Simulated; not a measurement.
## K (Fm-3m, 1 atom in the cell): heat capacity C_V against temperature, fitted and tested on a withheld row

This is not the structure that K takes at ambient pressure and room temperature (bcc); it is a model or a phase of other conditions.

System: K (Fm-3m, 1 atom in the cell), 1 K in the cell. Cell as run: a = 4.649, b = 4.649, c = 4.649 Å, angles 60.0, 60.0, 60.0°, 1 atoms. From the study “Lattice dynamics of K (Fm-3m, 1 atom in the cell)”.

Method: DFT PBEsol, scalar-relativistic, plane waves, PAW. Settings shared by all rows: cutoff 420 eV, 12×12×12 k-mesh, 4×4×4 q-mesh, Methfessel-Paxton occupations, smearing width 0.15 eV. The program's warnings: eigensolver not converged. A phonon run warned that its eigensolver left some bands unconverged in a pass. These are harmonic frequencies at zero temperature: anharmonic shifts, linewidths and thermal expansion are left out.

Harmonic thermodynamic functions per atom, from the density of states. Interpolated from a 4×4×4 q mesh.

Results; the value marked ? is withheld:

```
temperature (K)  heat capacity C_V (J/mol-atom/K)
              0                              0.00
             50                             20.50
            100                             23.69
            200                                 ?
            300                             24.79
            400                             24.86
            500                             24.89
            600                             24.90
            700                             24.91
            800                             24.92
            900                             24.92
           1000                             24.92
```

What heat capacity C_V should the row at temperature = 200 K hold? Fit a suitable law to the other rows.

**Law.** At high temperature the harmonic heat capacity approaches 3R as C_V = 3R (1 − Θ²/20T² + b/T⁴), a parabola in 1/T², with Θ the second-moment Debye temperature. Only rows above 0.85 × 3R are used. In symbols, C_V = c0 + c1 w + c2 w², w = 10⁴/T², with heat capacity C_V in J/mol-atom/K.

**Fit.** Least squares on 9 rows gives c0 = 24.9374, c1 = -1.3032 and c2 = 0.055705.

```
temperature (K)         w  computed     fit  computed − fit
            100         1     23.69  23.690           0.000
            300   0.11111     24.79  24.793          -0.003
            400    0.0625     24.86  24.856           0.004
            500      0.04     24.89  24.885           0.005
            600  0.027778     24.90  24.901          -0.001
            700  0.020408     24.91  24.911          -0.001
            800  0.015625     24.92  24.917           0.003
            900  0.012346     24.92  24.921          -0.001
           1000      0.01     24.92  24.924          -0.004
```

The intercept, 24.94, stands against 3R = 24.94 J/(mol K). From the linear term, Θ = √(−20 × 10⁴ c1 / c0) = 102 K.

**Prediction.** At temperature = 200 K, w = 0.25, so the law predicts 24.615 J/mol-atom/K. The computed value is 24.62 J/mol-atom/K, within one unit of its last digit of the prediction. The row lies between fitted rows, so this is an interpolation. The miss is of the size of the rounding of the printed values.

Measured cost: 2.5 min on 4 threads of Intel Xeon 6975P-C (Granite Rapids), shared host (DFPT phonons, PBEsol, K, 1 atom, k-mesh 12×12×12, cutoff 420 eV, q-mesh 4×4×4).

[Logs are printed without paths, hosts, clocks, repeated set-up lines and the standing remarks that a program may print on its own settings, such as how far it seeks lower states.]

[Hosts, paths, dates, database ids (printed as entryN), source tags and the programs' standing remarks are cut or masked in the printed files.]
